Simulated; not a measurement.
# Effective band structure of MnB4, part 2 of 2

How much of the parent's band structure survives the superstructure in MnB4?

DFT, r2SCAN, plane-wave PAW, default files, scalar-relativistic.

So far: The starting structure; Effective bands.

In doubt: warnings of the run leave room for a lower electronic state, so energies may not be the lowest and differences between runs may mislead.

## 2. Effective bands (continued)

Electronic bands along the path, in eV, zero at the Fermi level; # counts the bands kept:

```
          point  up #18  up #19  up #20  up #21  down #16  down #17  down #18  down #19
              Γ   -1.01    0.12    1.57    1.91     -1.16     -1.03     -0.14      0.07
0.60 of the way   -0.89    0.43    1.87    1.92     -1.79     -0.91     -0.66      0.91
              X    0.49    0.49    0.81    0.81     -1.39     -1.39      0.71      0.71
0.40 of the way    0.06    0.06    0.95    0.95     -1.67     -1.67      0.27      0.27
              S   -1.15   -1.15    1.03    1.03     -1.22     -1.22     -1.09     -1.09
0.40 of the way   -0.54   -0.54    1.07    1.07     -1.41     -1.41     -0.23     -0.23
              Y   -0.06   -0.06    0.80    0.80     -0.90     -0.90      0.38      0.38
0.40 of the way   -0.98    0.32    1.06    1.38     -1.04     -0.60     -0.47      0.67
              Γ   -1.01    0.12    1.57    1.91     -1.16     -1.03     -0.14      0.07
0.40 of the way   -1.01    0.71    0.77    1.78     -1.72     -1.29      0.21      0.96
              Z   -0.99   -0.99    0.76    0.76     -1.46     -1.46      1.07      1.07
0.60 of the way   -0.96   -0.96    0.70    0.70     -1.34     -1.34      0.77      0.77
              U   -0.93   -0.93    0.85    0.85     -1.27     -1.27      0.78      0.78
0.40 of the way   -0.98   -0.98    0.66    0.66     -1.91     -1.91      0.91      0.91
              R   -1.06   -1.06    0.13    0.13     -1.93     -1.93      0.53      0.53
0.40 of the way   -1.02   -1.02    0.55    0.55     -2.17     -2.17      0.94      0.94
              T   -0.97   -0.97    1.00    1.00     -2.53     -2.53      1.16      1.16
0.40 of the way   -0.98   -0.98    0.91    0.91     -2.06     -2.06      1.15      1.15
              Z   -0.99   -0.99    0.76    0.76     -1.46     -1.46      1.07      1.07
```

Of the projections kept (Mn s, Mn d, B s, B p, not projected), the largest for each band there; the rest of the weight can lie on other orbitals:

| point | up #18 | up #19 | up #20 | up #21 | down #16 | down #17 | down #18 | down #19 |
| --- | --- | --- | --- | --- | --- | --- | --- | --- |
| Γ | Mn d 0.87 | B p 0.98 | B p 0.99 | Mn d 0.66 | Mn d 0.91 | Mn d 0.99 | Mn d 0.88 | B p 0.98 |
| X | Mn d 0.55 | Mn d 0.55 | B p 0.45 | B p 0.45 | Mn d 0.64 | Mn d 0.64 | Mn d 0.56 | Mn d 0.56 |
| S | B p 0.98 | B p 0.98 | Mn d 0.62 | Mn d 0.62 | Mn d 0.97 | Mn d 0.97 | B p 0.99 | B p 0.99 |
| Y | Mn d 0.62 | Mn d 0.62 | Mn d 0.53 | Mn d 0.53 | Mn d 0.84 | Mn d 0.84 | Mn d 0.67 | Mn d 0.67 |
| Γ | Mn d 0.87 | B p 0.98 | B p 0.99 | Mn d 0.66 | Mn d 0.91 | Mn d 0.99 | Mn d 0.88 | B p 0.98 |
| Z | Mn d 0.89 | Mn d 0.89 | Mn d 0.57 | Mn d 0.57 | Mn d 0.68 | Mn d 0.68 | Mn d 0.60 | Mn d 0.60 |

Peaks of A(k,E) at the labelled points: for each region the eleven nearest the zero at most, each over 6 % of that point's highest, and the highest may be left out; weight and spread sum the levels within three half widths or 0.3 eV, so near peaks share levels. Peaks of the spectral function, the first 40 of 74 rows:

| point | weight on | E (eV) | A (1/eV) | weight near the peak | rms spread of levels (eV) |
| --- | --- | --- | --- | --- | --- |
| Γ | total | -3.82 | 7.506 | 3.969 | 0.114 |
| Γ | total | -3 | 0.693 | 0.117 | 0 |
| Γ | total | -2.34 | 3.824 | 1.012 | 0.037 |
| Γ | total | -1.16 | 3.801 | 0.971 | 0.03 |
| Γ | total | 0.1 | 2.194 | 0.609 | 0.057 |
| Γ | total | 1.6 | 2.466 | 0.616 | 0.03 |
| Γ | total | 1.92 | 4.036 | 1.247 | 0.12 |
| Γ | total | 2.58 | 4.17 | 0.936 | 0 |
| Γ | total | 2.9 | 4.512 | 0.975 | 0 |
| Γ | total | 3.28 | 5.01 | 2.209 | 0.123 |
| X | total | -3.82 | 5.424 | 3.031 | 0.096 |
| X | total | -3 | 3.85 | 0.883 | 0 |
| X | total | -2.52 | 5.951 | 1.988 | 0.058 |
| X | total | -1.92 | 4.806 | 1.993 | 0.13 |
| X | total | -1.62 | 7.105 | 2.976 | 0.142 |
| X | total | -1.02 | 8.045 | 2.029 | 0.028 |
| X | total | -0.14 | 4.567 | 2.391 | 0.116 |
| X | total | 0.1 | 5.717 | 2.391 | 0.116 |
| X | total | 1.6 | 4.883 | 1.384 | 0.03 |
| F_2 | total | -1.92 | 4.379 | 1.061 | 0.006 |
| F_2 | total | -1.14 | 7.762 | 1.944 | 0.008 |
| F_2 | total | 0.14 | 0.645 | 0.098 | 0 |
| F_2 | total | 0.74 | 5.707 | 2.299 | 0.099 |
| F_2 | total | 0.82 | 5.634 | 3.053 | 0.158 |
| F_2 | total | 1.06 | 3.917 | 2.129 | 0.183 |
| F_2 | total | 1.36 | 1.99 | 0.779 | 0.112 |
| F_2 | total | 1.58 | 1.961 | 0.779 | 0.112 |
| F_2 | total | 1.88 | 0.717 | 0.542 | 0.195 |
| F_2 | total | 2.1 | 0.618 | 0.18 | 0.105 |
| F_2 | total | 2.68 | 3.441 | 1.932 | 0.108 |
| SIGMA_0 | total | -1.92 | 4.379 | 1.061 | 0.006 |
| SIGMA_0 | total | -1.14 | 7.762 | 1.944 | 0.008 |
| SIGMA_0 | total | 0.14 | 0.645 | 0.098 | 0 |
| SIGMA_0 | total | 0.74 | 5.707 | 2.299 | 0.099 |
| SIGMA_0 | total | 0.82 | 5.634 | 3.053 | 0.158 |
| SIGMA_0 | total | 1.06 | 3.917 | 2.129 | 0.183 |
| SIGMA_0 | total | 1.36 | 1.99 | 0.779 | 0.112 |
| SIGMA_0 | total | 1.58 | 1.961 | 0.779 | 0.112 |
| SIGMA_0 | total | 1.88 | 0.717 | 0.542 | 0.195 |
| SIGMA_0 | total | 2.1 | 0.618 | 0.18 | 0.105 |

The DOS has structure finer than the step of the table below, so its rows give means over 1 eV, whole bins alone (the curve runs from -18.0 to 6.33 eV). Peaks (eV: height): total -4.8: 7.23, -3.6: 4.47, 0.8: 5.90, 1.3: 4.72; B 2p -4.8: 5.12, 0.8: 2.32, 2.4: 1.87, 3.6: 2.10; Mn 3d -1.9: 3.04, -1.1: 3.47, 0.8: 3.29, 1.1: 2.73; B 2s -12.5: 0.995, -10.4: 0.887, 3.6: 0.388; Mn 4p* -4.8: 0.0772, 3.6: 0.0839, 5.8: 0.261.

* holds the states left over by the projection beside any projected weight of its own. DOS against E, zero at the Fermi level; means over each step; values in states/eV/cell:

```
E (eV)   total    B 2p    Mn 3d    B 2s   Mn 4p*    Mn 4s
   -17  4.7e-4  1.0e-5        0  3.1e-4        0   1.4e-4
   -16   0.376  0.0707   8.7e-4   0.223   9.7e-4   0.0787
   -15   0.786   0.271  0.00535   0.413  0.00486   0.0874
   -14    1.15   0.490   0.0198   0.568   0.0109   0.0552
   -13    1.51   0.675   0.0636   0.706   0.0119   0.0410
   -12    1.22   0.587   0.0597   0.527   0.0133   0.0298
   -11    1.52   0.823    0.108   0.537   0.0206   0.0315
   -10    2.06    1.11    0.198   0.712   0.0302   0.0164
    -9    2.19    1.22    0.350   0.583   0.0226   0.0124
    -8    1.95    1.26    0.306   0.345   0.0184   0.0182
    -7    2.62    1.74    0.497   0.336   0.0235   0.0217
    -6    3.35    2.29    0.754   0.252   0.0284   0.0213
    -5    5.39    3.67     1.45   0.204   0.0506   0.0148
    -4    4.21    2.42     1.65   0.101   0.0344  0.00716
    -3    3.36    1.27     1.99  0.0580   0.0311  0.00600
    -2    3.36   0.727     2.53  0.0477   0.0435  0.00668
    -1    2.45   0.515     1.87  0.0333   0.0260  0.00877
     0    1.39   0.517    0.813  0.0342   0.0185  0.00282
     1    4.30    1.59     2.49   0.170   0.0449  0.00687
     2    3.50    1.43     1.78   0.251   0.0333  0.00413
     3    2.87    1.39     1.15   0.278   0.0467   0.0104
     4    2.42    1.39    0.724   0.234   0.0548   0.0179
     5   0.686   0.388    0.109   0.133   0.0425   0.0144
```

This run's widths, added to any smearing of the DOS itself: Gaussian 0.35 eV, Lorentzian 0.2 eV plus 0.03 an eV of depth. The intensity by binding energy, zero at the Fermi level; values in % of the maximum within 13 eV:

| binding energy (eV) | 21.2 eV | 100 eV | 150 eV | 1486.7 eV | 8047.8 eV |
| --- | --- | --- | --- | --- | --- |
| -1 | 1.50 | 2.04 | 2.03 | 2.08 | 2.56 |
| 0 | 10.4 | 15.5 | 15.5 | 15.6 | 16.5 |
| 1 | 43.9 | 83.5 | 83.5 | 83.6 | 86.4 |
| 2 | 54.3 | 99.0 | 99.0 | 99.0 | 99.1 |
| 3 | 56.8 | 78.0 | 77.6 | 77.4 | 79.6 |
| 4 | 71.7 | 64.7 | 63.6 | 63.7 | 72.0 |
| 5 | 92.6 | 60.6 | 58.9 | 60.1 | 82.4 |
| 6 | 60.0 | 34.9 | 33.7 | 36.6 | 68.8 |
| 7 | 45.6 | 24.4 | 23.5 | 27.7 | 66.2 |
| 8 | 35.4 | 17.6 | 16.8 | 21.8 | 62.1 |
| 9 | 35.4 | 18.9 | 18.1 | 25.6 | 77.1 |
| 10 | 30.8 | 14.1 | 13.3 | 22.4 | 84.5 |
| 11 | 18.9 | 9.59 | 8.95 | 17.1 | 80.1 |
| 12 | - | 7.18 | 6.66 | 14.6 | 76.7 |
| 13 | - | 7.69 | 7.12 | 17.0 | 95.1 |
| 14 | - | 5.41 | 4.96 | 14.0 | 94.7 |
| 15 | - | 3.62 | 3.34 | 11.4 | 98.2 |
| 16 | - | 1.98 | 1.86 | 7.29 | 72.8 |
| 17 | - | 0.601 | 0.568 | 1.69 | 14.6 |

Maxima picked by a test of local sharpness, so broad peaks and shoulders can be missing; peaks within 0.45 eV of a curve's cut are left out. Valence peaks, by row:

```csv
photon energy (eV),binding energy (eV),height (% of the maximum within 13 eV),main shell,its share (%)
21.2,9,35.44,B 2p,69.55
21.2,4.75,100,B 2p,75.14
21.2,2,54.4,Mn 3d,68.04
21.2,1.2,48.97,Mn 3d,71.72
100,12.55,8.803,B 2s,50.77
100,8.95,18.99,Mn 3d,71.25
100,4.55,68.52,Mn 3d,90.74
100,1.9,100,Mn 3d,98.42
100,1.2,93.76,Mn 3d,98.62
150,12.55,8.175,B 2s,51.47
150,8.95,18.16,Mn 3d,74.86
150,4.5,66.79,Mn 3d,93.73
150,1.9,100,Mn 3d,98.87
150,1.2,93.81,Mn 3d,99.02
1487,12.6,18.67,B 2s,72.44
1487,9.05,25.69,Mn 3d,51.4
1487,4.55,67.25,Mn 3d,91.91
1487,1.9,100,Mn 3d,97.84
1487,1.2,93.77,Mn 3d,98.03
8048,14.75,98.73,Mn 4s,59.07
8048,12.65,99.48,B 2s,63.91
8048,10.45,91.83,B 2s,67.78
8048,7.35,67.83,B 2s,49.24
8048,6.55,67.65,B 2s,41.01
8048,4.75,84.67,Mn 3d,61.88
8048,3.5,78.72,Mn 3d,78.63
8048,1.9,100,Mn 3d,85.71
8048,1.15,95.19,Mn 3d,84.5
```

Shapes are the site's partial DOS without matrix elements, which overweights lines from ligand s bands. The intensity by emission energy less the core level's binding energy, zero at the Fermi level; read off at these points; values in % of the unpolarised maximum:

| emission energy less the core level's binding energy (eV) | Mn L-alpha | B K | B K, E along x | B K, E along y | B K, E along z |
| --- | --- | --- | --- | --- | --- |
| -17.0 | 0.288 | 0.684 | 0.679 | 0.777 | 0.598 |
| -16.0 | 0.408 | 2.53 | 2.59 | 2.76 | 2.24 |
| -15.0 | 0.694 | 7.00 | 7.15 | 7.76 | 6.10 |
| -14.0 | 1.36 | 12.1 | 12.2 | 13.9 | 10.2 |
| -13.0 | 2.78 | 16.2 | 15.9 | 19.1 | 13.6 |
| -12.0 | 3.21 | 15.1 | 16.4 | 20.6 | 8.26 |
| -11.0 | 5.24 | 20.9 | 19.9 | 26.5 | 16.3 |
| -10.0 | 8.79 | 27.0 | 24.0 | 30.9 | 26.0 |
| -9.0 | 14.0 | 31.0 | 24.3 | 36.4 | 32.3 |
| -8.0 | 14.4 | 32.6 | 26.8 | 40.4 | 30.7 |
| -7.0 | 21.1 | 42.5 | 39.8 | 47.8 | 39.8 |
| -6.0 | 31.9 | 56.5 | 48.1 | 70.5 | 50.8 |
| -5.0 | 56.1 | 89.4 | 79.7 | 105 | 83.6 |
| -4.8 | 60.9 | 98.9 | 85.0 | 112 | 100 |
| -4.0 | 63.8 | 57.2 | 55.7 | 50.3 | 65.6 |
| -3.0 | 78.9 | 33.2 | 44.9 | 23.5 | 31.2 |
| -2.0 | 99.3 | 20.6 | 22.4 | 14.2 | 25.2 |
| -1.9 | 99.8 | 20.0 | 21.5 | 13.9 | 24.6 |
| -1.0 | 82.2 | 15.5 | 9.22 | 8.99 | 28.3 |
| 0.0 | 17.3 | 5.13 | 2.29 | 2.35 | 9.92 |
| 1.0 | 3.01 | 0.498 | 0.445 | 0.463 | 0.582 |

The spectra weight each projected shell by its atomic cross section (Dirac–Hartree–Slater) and angular factor, for linear light with the analyser at 54.7° from the polarisation. Broadening, on top of any smearing of the DOS itself: a Gaussian of 0.35 eV and a Lorentzian of 0.2 eV plus 0.03 times the binding energy (full widths), Fermi edge at 77 K. Curves are cut 10 eV under the photon energy, above any shell that the free atom's threshold puts out of reach, or at the lower edge of the window: 11.2 eV at 21.2 eV, 18 eV at 100 eV, 18 eV at 150 eV, 18 eV at 1486.7 eV and 18 eV at 8047.8 eV. A star in tables and legends marks shells that hold the states left over by the projection (0.5 % of the filled ones), a stand-in for orbitals that the files don't project on. Dipole terms alone, which is rough above 3 keV; no background, satellites or final-state effects.

How the area divides among the shells (%):

```
 shell  21.2 eV  100 eV  150 eV  1486.7 eV  8047.8 eV
 Mn 4s      0.0     0.1     0.2        3.1       27.9
Mn 4p*      0.1     0.0     0.0        0.6        1.6
 Mn 3d     31.7    87.8    90.0       77.3       31.1
  B 2s      5.7     6.7     6.5       18.0       39.0
  B 2p     62.5     5.3     3.4        1.0        0.4
```

Cross sections used, in Mb an electron:

```csv
shell,21.2 eV,100 eV,150 eV,1486.7 eV,8047.8 eV
Mn 4s,0.060,0.025,0.014,3.0e-4,7.0e-6
Mn 4p*,0.074,0.0077,0.0055,7.4e-5,4.7e-7
Mn 3d,1.2,0.71,0.32,2.8e-4,2.9e-7
B 2s,0.80,0.12,0.050,1.4e-4,7.9e-7
B 2p,1.6,0.027,0.0076,2.4e-6,2.6e-9
```

States with weight above 0.08 nearest the zero at Γ of the zone, within the window kept, -9.0 to 3.4 eV (levels that the program groups as degenerate share a row):

```
E (eV)  weight, total  spin
 -2.45           0.10  down
 -2.35           0.90    up
 -1.16           0.93  down
  0.07           0.29  down
  0.12           0.29    up
  1.57           0.31    up
  1.63           0.30  down
  1.91           0.94    up
  2.57           0.94  down
  2.89           0.97    up
```

The DOS rests on a finite mesh, so a small value at the Fermi level is uncertain. At the Fermi level the DOS is 1.00 states/eV a cell, and on the broadened curves Mn 3d holds 61 % of the total there.

## 3. Summary of results

| Quantity | Value |
| --- | --- |
| least gap of the main run, on its meshes and path | under 0.05 eV or none |
| weight of the stored levels near the edges (6 eV each way at most) held by levels of under half a state | 14 %, in 13.4 levels a point |
| strongest listed peak within 13 eV of the zero, at 1486.7 eV | 1.9 eV binding, mostly Mn 3d |
| strongest listed peak within 13 eV of the zero, at 21.2 eV | 4.8 eV binding, mostly B 2p |
| Mn 3d centre of the filled part | -3.74 eV (6.1 states an atom) |

**Reading.** In MnB4, 67 % of the unfolded weight of the stored levels near the edges (6 eV each way at most) lies in levels of weight 0.8 or more, which follow one band of the small cell, and 14 % in levels under 0.5 (counting the strongest levels, 40 or so a point); close or degenerate levels can share a band's weight without a visible splitting, and the cell has no clear gap on its mesh. At 21.2 eV the valence spectrum has its highest listed peaks within 10.8 eV at 1.2 eV (Mn 3d), 2.0 eV (Mn 3d), 4.8 eV (B 2p) and 9.0 eV (B 2p). At 1486.7 eV the valence spectrum has its highest listed peaks within 17.6 eV at 1.2 eV (Mn 3d), 1.9 eV (Mn 3d), 4.5 eV (Mn 3d) and 9.1 eV (Mn 3d). The shell named is the one with most of the intensity, cross sections included, not always the one with most states there. In the main run, from 1486.7 eV towards hard X-rays the Mn 4s share grows by 25 points, as its cross section falls more slowly with photon energy than those of the shells it gains on. The state is magnetic, reached from one typed start; no other magnetic start was tried. The structure comes from a computed Materials Project entry, not from a measurement. r²SCAN tends to overstate moments in itinerant metals. The small cell is a construct: the lattice that results if the sites told apart by the superstructure are taken as alike. No such crystal need exist. Point labels of the unfolded spectra are those of the small cell's ideal zone; band tables of other cells use their own zones, and a strained cell shifts the points a little. In an ordered cell, fractional weights come from the new period, which folds the small cell's bands onto each other and mixes them.

Run time: 90 s on 4 threads of Arm Neoverse V2, shared host (SCF, states at listed k-points, bands and DOS, r2SCAN, spin-polarised, MnB4, 10 atoms, k-mesh 8×6×12, cutoff 500 eV, dense mesh 10×10×16).

[Logs are printed without paths, hosts, clocks, repeated set-up lines and the standing remarks that a program may print on its own settings, such as how far it seeks lower states.]

[Hosts, paths, dates, database ids (printed as entryN), source tags and the programs' standing remarks are cut or masked in the printed files.]

[Maps of the electrostatic potential energy from the program leave out the sawtooth potential of an applied field or a dipole correction, so their vacuum need not be flat; work functions include it.]
